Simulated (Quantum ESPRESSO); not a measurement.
# Magnetic state of CrB2 from several starts, part 2 of 2

Aim: find out which collinear order of CrB2 costs least.

Quantum ESPRESSO 7.5; PBE; plane waves with GBRV 1.5 PBE potentials, no spin-orbit coupling.

So far, absolute magnetization (μB): step 2 (run 1 (ferro +)) 1.39.

**5. Start 4: antiferro q=(0,1/2,1/2) +−**

The cell is doubled to 6 atoms to hold this order.

pw.in reads:

```
&CONTROL
  calculation = 'scf'
  prefix = 'pwscf'
  outdir = './tmp'
  pseudo_dir = './pseudo'
  disk_io = 'nowf'
/
&SYSTEM
  ibrav = 0
  nat = 6
  ntyp = 3
  ecutwfc = 40
  ecutrho = 280
  nbnd = 29
  occupations = 'smearing'
  smearing = 'fd'
  degauss = 0.00734986
  nspin = 2
  starting_magnetization(1) = 0.1786
  starting_magnetization(2) = -0.1786
  starting_magnetization(3) = 0
/
&ELECTRONS
  conv_thr = 1.2d-08
  electron_maxstep = 150
  mixing_beta = 0.3
/
ATOMIC_SPECIES
Cr1    51.9961 cr_pbe_v1.5.uspp.F.UPF
Cr2    51.9961 cr_pbe_v1.5.uspp.F.UPF
B      10.8100 b_pbe_v1.4.uspp.F.UPF
CELL_PARAMETERS angstrom
   2.9700000000    0.0000000000    0.0000000000
  -2.9700000000    5.1441908984    0.0000000000
  -1.4850000000    2.5720954492    3.0700000000
ATOMIC_POSITIONS crystal
Cr1     0.0000000000    0.0000000000    0.0000000000
Cr2     0.0000000000    0.5000000000    0.0000000000
B       0.3333333333    0.0833333333    0.5000000000
B       0.3333333333    0.5833333333    0.5000000000
B       0.6666666667    0.9166666666    0.5000000000
B       0.6666666667    0.4166666666    0.5000000000
K_POINTS automatic
10 5 10 0 0 0
```

Started as:

```bash
> OMP_NUM_THREADS=1 mpirun -n 2 pw.x -nk 2 -in pw.in > pw.out
```

Log:

```text
     [... lines left out ...]
Program PWSCF v.7.5 starts
     [... lines left out ...]
     number of atoms/cell      =            6
     [... lines left out ...]
     number of electrons       =        40.00
     number of Kohn-Sham states=           29
     kinetic-energy cutoff     =      40.0000  Ry
     charge density cutoff     =     280.0000  Ry
     scf convergence threshold =      1.2E-08
     [... lines left out ...]
      8 Sym. Ops., with inversion, found
     [... lines left out ...]
     number of k points=    93  Fermi-Dirac smearing, width (Ry)=  0.0073
     [... lines left out ...]
     iteration # 17     ecut=    40.00 Ry     beta= 0.30
     [... lines left out ...]
     Magnetic moment per site  (integrated on atomic sphere of radius R)
     atom   1 (R=0.320)  charge= 11.8097  magn=  1.3266
     atom   2 (R=0.320)  charge= 11.8097  magn= -1.3267
     atom   3 (R=0.238)  charge=  1.3353  magn=  0.0000
     atom   4 (R=0.238)  charge=  1.3353  magn= -0.0000
     atom   5 (R=0.238)  charge=  1.3353  magn=  0.0000
     atom   6 (R=0.238)  charge=  1.3353  magn= -0.0000
     [... lines left out ...]
     the Fermi energy is    16.5982 ev
!    total energy              =    -376.71420375 Ry
     estimated scf accuracy    <          2.7E-09 Ry
     smearing contrib. (-TS)   =      -0.00894783 Ry
     [... lines left out ...]
     total magnetization       =    -0.00 Bohr mag/cell
     absolute magnetization    =     3.09 Bohr mag/cell
     convergence has been achieved in  17 iterations
```

Elapsed: 1.8 min, on 2 MPI ranks of Arm Neoverse V2, shared host; peak memory 0.3 GiB; 3.5 min of CPU time.

Read from the output:

| Quantity | Value |
| --- | --- |
| smearing term TS | 0.1217 eV |
| magnetization | 0 μB |
| absolute magnetization | 3.093 μB |
| final state | antiferromagnetic |
| largest moment | 1.327 μB |

**6. Run 5 (no spin polarisation)**

pw.in reads:

```
&CONTROL
  calculation = 'scf'
  prefix = 'pwscf'
  outdir = './tmp'
  pseudo_dir = './pseudo'
  disk_io = 'nowf'
/
&SYSTEM
  ibrav = 0
  nat = 3
  ntyp = 2
  ecutwfc = 40
  ecutrho = 280
  nbnd = 17
  occupations = 'smearing'
  smearing = 'fd'
  degauss = 0.00734986
/
&ELECTRONS
  conv_thr = 6d-09
  electron_maxstep = 150
  mixing_beta = 0.3
/
ATOMIC_SPECIES
Cr     51.9961 cr_pbe_v1.5.uspp.F.UPF
B      10.8100 b_pbe_v1.4.uspp.F.UPF
CELL_PARAMETERS angstrom
   2.9700000000    0.0000000000    0.0000000000
  -1.4850000000    2.5720954492    0.0000000000
   0.0000000000    0.0000000000    3.0700000000
ATOMIC_POSITIONS crystal
Cr      0.0000000000    0.0000000000    0.0000000000
B       0.3333333333    0.6666666667    0.5000000000
B       0.6666666667    0.3333333333    0.5000000000
K_POINTS automatic
10 10 10 0 0 0
```

Log:

```text
     [... lines left out ...]
Program PWSCF v.7.5 starts
     [... lines left out ...]
     number of atoms/cell      =            3
     [... lines left out ...]
     number of electrons       =        20.00
     number of Kohn-Sham states=           17
     kinetic-energy cutoff     =      40.0000  Ry
     charge density cutoff     =     280.0000  Ry
     scf convergence threshold =      6.0E-09
     [... lines left out ...]
     24 Sym. Ops., with inversion, found
     [... lines left out ...]
     number of k points=    84  Fermi-Dirac smearing, width (Ry)=  0.0073
     [... lines left out ...]
     iteration # 12     ecut=    40.00 Ry     beta= 0.30
     [... lines left out ...]
     the Fermi energy is    16.6309 ev
!    total energy              =    -188.35255275 Ry
     estimated scf accuracy    <          5.1E-10 Ry
     smearing contrib. (-TS)   =      -0.00656457 Ry
     [... lines left out ...]
     convergence has been achieved in  12 iterations
```

Run time: 7.5 s. Hardware: 2 MPI ranks; peak memory 0.15 GiB.

Read from the output:

```yaml
smearing_term_ts: 0.08932 eV
final_state: non-magnetic (no spin polarisation)
```

**7. An input with a fault**

One input was spoiled on purpose, to see how the program answers.

pw.in, as its differences from that of step 6:

```diff
@@ -13,3 +13,3 @@
   ecutrho = 280
-  nbnd = 17
+  nbnd = 18
   occupations = 'smearing'
@@ -17,2 +17,5 @@
   degauss = 0.00734986
+  nspin = 2
+  starting_magnetization(1) = 0.1786
+  starting_magnetization(2) = 0
 /
@@ -20,3 +23,3 @@
   conv_thr = 6d-09
-  electron_maxstep = 150
+  electron_maxstep = 50
   mixing_beta = 0.3
@@ -24,3 +27,3 @@
 ATOMIC_SPECIES
-Cr     51.9961 cr_pbe_v1.5.uspp.F.UPF
+Cr     51.9961 missing.upf
 B      10.8100 b_pbe_v1.4.uspp.F.UPF
```

Log:

```text
     [... lines left out ...]
Program PWSCF v.7.5 starts
     Error in routine readpp (1):
     file ./pseudo/missing.upf not found
 %%%%%%%%%%%%%%%%%%%%%%%%%%%%%%%%%%%%%%%%%%%%%%%%%%%%%%%%%%%%%%%%%%%%%%%%%%%%%%
     stopping ...
```

It took 0.5 s on 2 MPI ranks; peak memory 0.05 GiB.

The program refused the input before any cycle.

The program's message: “readpp (1): file ./pseudo/missing.upf not found”

The fault put into the input: a potential file that isn't there.

**8. Energies of the orders**

An order is kept where moments of 0.15 μB or more survive with the typed signs; meshes match where a doubled cell samples the same k points as the first cell.

Orders:

```tsv
start	final state	typed order kept	energy over the lowest (meV a seeded atom)	largest site moment (μB)	net moment (μB a cell of the first run)	mesh matched	CPU time (s)
ferro +	ferromagnetic	yes	35.84	1.224	1.286	yes	31.84
antiferro q=(0,1/2,0) +-	antiferromagnetic	yes	0	1.282	0	yes	171.5
antiferro q=(0,0,1/2) +-	antiferromagnetic	yes	50.69	1.369	0	yes	74.57
antiferro q=(0,1/2,1/2) +-	antiferromagnetic	yes	44.51	1.327	0	yes	212.8
no spin polarisation	non-magnetic	-	106.4	0	0	yes	14.8
```

**9. Summary of results**

| Property | Result |
| --- | --- |
| lowest state found | antiferromagnetic (from antiferro q=(0,1/2,0) +-) |
| largest site moment | 1.28 μB |
| next state with moments | ferromagnetic, 35.8 meV a seeded atom higher |
| state without moments | 106 meV a seeded atom higher |

What this shows: The smearing terms TS of the orders run from 52 to 83 meV a seeded atom, so the differences would change at a smaller width: an order with a larger TS is lowered more by the smearing. Only these 5 starts were compared; other wavevectors, canted and longer-period orders were not. Energies are free energies at an electronic temperature of 1160 K, which lowers moments and differences where the moments are itinerant.

[Logs and program files are shortened in this print: banners, set-up blocks, solver, clock and traceback lines can be left out without a mark of their own.]

[Logs are printed without paths, hosts, clocks, repeated set-up lines and the standing remarks that a program may print on its own settings, such as how far it seeks lower states.]

[Hosts, paths, dates, database ids (printed as entryN), source tags and the programs' standing remarks are cut or masked in the printed files.]

[Where a cell is said to come from a database of computed structures, the database is the Materials Project.]
